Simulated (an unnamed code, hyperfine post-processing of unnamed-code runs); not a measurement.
# Li2MgMn3O8: isotropic lines and sites in a paramagnetic 17O spectrum

Calculated values: DFT, PBEsol+U, plane-wave PAW, default files (PAW set soft_2), collinear spin, scalar-relativistic (unnamed code), contact and point-dipole shifts scaled to 320 K with Θ = 0 K (a pure Curie law); spin-only moments, above the ordering temperature.

```xyz
14
Lattice="2.9192 1.6854 4.9071 -2.9192 1.6854 4.9071 0.0000 -3.3708 4.9071" Properties=species:S:1:pos:R:3 pbc="T T T"
Mn    1.4596   -0.8427    4.9071
Mn    0.0000    1.6854    4.9071
Mn   -1.4596   -0.8427    4.9071
Mg    0.0000    0.0000    7.3607
O     0.0000    0.0000   10.8168
O     1.3182   -0.7611    8.7733
O     0.0000    1.5222    8.7733
O    -1.3182   -0.7611    8.7733
O     1.3182    0.7611    5.9482
O     0.0000   -1.5222    5.9482
O    -1.3182    0.7611    5.9482
O     0.0000    0.0000    3.9047
Li    0.0000    0.0000   13.1111
Li    0.0000    0.0000    1.6104
```

17O MAS at 2.35 T (13.6 MHz), 62.5 kHz, 320 K; contact and dipolar shift alone, no orbital or quadrupolar part; lines under 1.5 % of the strongest are left out. Lines of the NMR spectrum (strongest = 100):

```tsv
position (ppm)	intensity
-2930.4	2.3
1675.5	100
1863.8	35
6281.5	2.6
```

**Question.** Which lines are isotropic ones rather than spinning sidebands, and which O atoms give them?

Sidebands are spaced by 4606 ppm (the spinning rate over the resonance of 13.6 MHz). An isotropic line need not be the tallest: it is the area-weighted centre of its own family of sidebands, and the one that stays put when the rate is changed. Isotropic shifts: 1864 ppm for atom 5 and the 1 atom equivalent to it (bonded to 3 Mn at 1.96 Å), reduced anisotropy -896 ppm; 1676 ppm for atom 6 and the 5 atoms equivalent to it (bonded to 2 Mn at 1.92 Å), reduced anisotropy -2648 ppm. The families' total areas stand as 1:3, which settles the match.

Run time: 9.4 s on 4 threads of Arm Neoverse V1, shared host (unnamed code, SCF and fields at the nuclei, PBEsol+U, spin-polarised, Li2MgMn3O8, 14 atoms, k-mesh 4×4×4, cutoff 420 eV).

[Logs are printed without paths, hosts, clocks, repeated set-up lines and the standing remarks that a program may print on its own settings, such as how far it seeks lower states.]

[Hosts, paths, dates, database ids (printed as entryN), source tags and the programs' standing remarks are cut or masked in the printed files.]
